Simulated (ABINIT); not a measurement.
# Beyond one shot: TiO2 (Rutile), part 2 of 2

How far does self-consistency move the gap of TiO2 (Rutile)?

ABINIT 10.8.3; PBE and many-body steps on it, plane waves. Known limits of the many-body steps: not at the basis limit; coarse k mesh.

So far. Step 11 (evGW, cycle 1): Against G0W0 in ABINIT (4×4×4 mesh, 92 bands, screening to 103.4 eV, Godby-Needs plasmon pole), the gap moves by +0.643 eV. Step 14 (evGW, cycle 2): Against the cycle before, the gap moves by +0.063 eV.

## Step 15: Screening, 4×4×4 mesh, 92 bands, screening to 103.4 eV

This step: RPA screening on PBE, plane waves, norm-conserving pseudopotentials.

Contents of run.abi:

```
acell 3*1.0 Angstrom
rprim 
  4.592200000000 0.000000000000 0.000000000000
  0.000000000000 4.592200000000 0.000000000000
  0.000000000000 0.000000000000 2.957400000000
ntypat 2
znucl 22 8
natom 6
typat 1 1 2 2 2 2
xred 
  0.000000000000 0.000000000000 0.000000000000
  0.500000000000 0.500000000000 0.500000000000
  0.304960000000 0.304960000000 0.000000000000
  0.195040000000 0.804960000000 0.500000000000
  0.695040000000 0.695040000000 0.000000000000
  0.804960000000 0.195040000000 0.500000000000
pp_dirpath "pseudos"
pseudos "Ti.upf, O.upf"
ecut 38
ngkpt 4 4 4
nshiftk 1
shiftk 0 0 0
kptopt 1
chksymbreak 0
istwfk *1
occopt 1
irdwfk 1
optdriver 3
nband 92
ecuteps 3.8
inclvkb 2
awtr 1
symchi 1
gwcalctyp 10
mbpt_sciss 2.389 eV
nqptdm 1
qptdm 
  0 0 0
indata_prefix "in"
outdata_prefix "out"
tmpdata_prefix "tmp"
```

The run is started by

```sh
$ OMP_NUM_THREADS=1 mpirun -n 4 abinit run.abi > log
```

The job ended after 31 s (4 MPI ranks of Arm Neoverse V1, shared host; peak memory 1.7 GiB).

This step gave:

```yaml
eps_infinity_with_local_fields_on_this_mesh_along_the_program_s_q_direction: 6.180
the_same_without_local_fields: 6.390
plasma_frequency: 32.58 eV
plane_waves_in_the_screening_matrix: 145
```

This screening uses the functional's bands under a rigid shift, the mean opening of the cycle before.

## Step 16: Screening, 4×4×4 mesh, 92 bands, screening to 103.4 eV

This step: RPA screening on PBE from quasiparticle energies, plane waves, norm-conserving pseudopotentials.

Changes to run.abi since step 15:

```diff
@@ -33,7 +33,23 @@
 symchi 1
+irdqps 1
 gwcalctyp 10
-mbpt_sciss 2.389 eV
-nqptdm 1
+nqptdm 17
 qptdm 
-  0 0 0
+  0.2500000000 0.0000000000 0.0000000000
+  0.5000000000 0.0000000000 0.0000000000
+  0.2500000000 0.2500000000 0.0000000000
+  0.5000000000 0.2500000000 0.0000000000
+  0.5000000000 0.5000000000 0.0000000000
+  0.0000000000 0.0000000000 0.2500000000
+  0.2500000000 0.0000000000 0.2500000000
+  0.5000000000 0.0000000000 0.2500000000
+  0.2500000000 0.2500000000 0.2500000000
+  0.5000000000 0.2500000000 0.2500000000
+  0.5000000000 0.5000000000 0.2500000000
+  0.0000000000 0.0000000000 0.5000000000
+  0.2500000000 0.0000000000 0.5000000000
+  0.5000000000 0.0000000000 0.5000000000
+  0.2500000000 0.2500000000 0.5000000000
+  0.5000000000 0.2500000000 0.5000000000
+  0.5000000000 0.5000000000 0.5000000000
 indata_prefix "in"
```

Contents of mrgscr.stdin:

```
2
merged
q0_SCR
out_SCR
1
```

The run is started by

```sh
$ OMP_NUM_THREADS=1 mpirun -n 4 abinit run.abi > log; mrgscr < mrgscr.stdin
```

Run time: 2.1 min. Hardware: 4 MPI ranks; peak memory 1.6 GiB; 8.4 min of CPU time.

Numbers from this step:

```yaml
plasma_frequency: 32.58 eV
plane_waves_in_the_screening_matrix: 145
```

This screening reads the quasiparticle levels of the cycle before.

## Step 17: evGW, cycle 3

This step: evGW on PBE, plane waves, norm-conserving pseudopotentials.

Changes to run.abi since step 16:

```diff
@@ -27,12 +27,10 @@
 irdwfk 1
-optdriver 3
+optdriver 4
 nband 92
-ecuteps 3.8
-inclvkb 2
-awtr 1
-symchi 1
-irdqps 1
 gwcalctyp 10
-nqptdm 17
-qptdm 
+ecutsigx 38
+symsigma 1
+nkptgw 18
+kptgw 
+  0.0000000000 0.0000000000 0.0000000000
   0.2500000000 0.0000000000 0.0000000000
@@ -54,2 +52,25 @@
   0.5000000000 0.5000000000 0.5000000000
+bdgw 
+  13 30
+  13 30
+  13 30
+  13 30
+  13 30
+  13 30
+  13 30
+  13 30
+  13 30
+  13 30
+  13 30
+  13 30
+  13 30
+  13 30
+  13 30
+  13 30
+  13 30
+  13 30
+ecuteps 3.8
+irdscr 1
+ppmodel 1
+irdqps 1
 indata_prefix "in"
```

The run is started by

```sh
$ OMP_NUM_THREADS=1 mpirun -n 4 abinit run.abi > log
```

It took 5.9 min on 4 MPI ranks; peak memory 2.6 GiB.

This step gave:

```yaml
quasiparticle_gap_on_the_mesh: 4.101 eV
gap_of_the_density_functional_on_the_mesh: 1.917 eV
k_of_the_valence_top: 0, 0, 0
k_of_the_conduction_bottom: 0.5, 0, 0.5
least_direct_quasiparticle_gap_on_the_computed_points: 4.156 eV
```

Against the cycle before, the gap moves by +0.010 eV.

## Step 18: The runs together

Times are wall times on 4 MPI ranks of Arm Neoverse V1, shared host, good to a factor of about two. A run's time includes the screening step that it read.

```csv
run,mesh,bands,screening cutoff (eV),DFT gap (eV),gap on the mesh (eV),direct (eV),ε∞ used,time
G0W0,4×4×4,92,103.4,1.917,3.385,3.385,8.61,2.7 min
"evGW0, cycle 1",4×4×4,92,103.4,1.917,3.668,3.784,8.61,8.5 min
"evGW0, cycle 2",4×4×4,92,103.4,1.917,3.611,3.653,8.61,8.5 min
"evGW0, cycle 3",4×4×4,92,103.4,1.917,3.600,3.657,8.61,8.5 min
"evGW0, cycle 4",4×4×4,92,103.4,1.917,3.605,3.659,8.61,8.5 min
"evGW, cycle 1",4×4×4,92,103.4,1.917,4.028,4.085,6.53,8.5 min
"evGW, cycle 2",4×4×4,92,103.4,1.917,4.091,4.145,6.22,8.5 min
"evGW, cycle 3",4×4×4,92,103.4,1.917,4.101,4.156,6.18,8.5 min
```

## Step 19: What came out

```yaml
g0w0: 3.385 eV
evgw0_cycle_1: 3.668 eV
evgw0_cycle_2: 3.611 eV
evgw0_cycle_3: 3.600 eV
evgw0_cycle_4: 3.605 eV
evgw_cycle_1: 4.028 eV
evgw_cycle_2: 4.091 eV
evgw_cycle_3: 4.101 eV
known_limits: not at the basis limit; coarse k mesh
```

What this shows: Only the bands that the input lists are updated; the others, empty or deep, keep the functional's energies or take a rigid shift. The evGW loop starts from the last levels of evGW0, so its cycles and time come on top of those. evGW0 ends at 3.61 eV, +0.22 eV from G0W0, after 4 cycles that took 24 min beside the first screening; the last moved the gap by 0.005 eV. evGW ends at 4.10 eV, +0.72 eV from G0W0, after 3 cycles that took 26 min beside the first screening; the last moved the gap by 0.010 eV. The first cycle of evGW0 takes the full correction, without the factor Z, so it overshoots the one-shot value. Against experiment, by evGW, cycle 3: the gap of 4.10 eV lies +1.07 eV from the measured 3.03 eV (kind not stated, quoted 2016); the gap of 4.10 eV lies +1.01 eV from the measured 3.09 ± 0.06 eV (indirect, on SiO2 (quartz particles), 2024); the gap of 4.10 eV lies +0.82 eV from the measured 3.28 eV (optical, 2023); the gap of 4.10 eV lies +1.05 eV from the measured 3.05 eV (kind not stated, quoted 2021). An exciton line or allowed optical edge lies below the quasiparticle gap by the binding energy; a forbidden edge can push the onset above it. These are gaps on the mesh, at modest bands and cutoff. The calculation has static nuclei and no excitons; a measured gap holds zero-point and thermal motion, which mostly lowers it. Bands and cutoff are finite, so the gap is not at the basis limit. The miss can reach some tenths of an eV and take either sign; the mesh is an error of its own. The 4×4×4 mesh is coarse for this cell, which bears on the long-range parts of exchange and screening. In the updated screening the q = 0 part is built from Kohn-Sham bands under a rigid shift, the other q from the quasiparticle levels.

[Paths, hosts, dates, memory and timing lines, banners, echoed tables and standing remarks are left out of the program output.]

[Logs are printed without paths, hosts, clocks, repeated set-up lines and the standing remarks that a program may print on its own settings, such as how far it seeks lower states.]

[Runs of the session that timed out or met a known fault of the program may be left out.]

[Hosts, paths, dates, database ids (printed as entryN), source tags and the programs' standing remarks are cut or masked in the printed files.]

[G0W0 gaps are taken among the corrected bands and points alone; a level outside them can change the order at an edge.]

[Where the unnamed code stands beside ABINIT at settings called matched, ABINIT's density can come from a denser mesh and the files from another edition; pairs whose starting gaps differed by over 0.03 eV were left out, so agreement reads better than it is.]
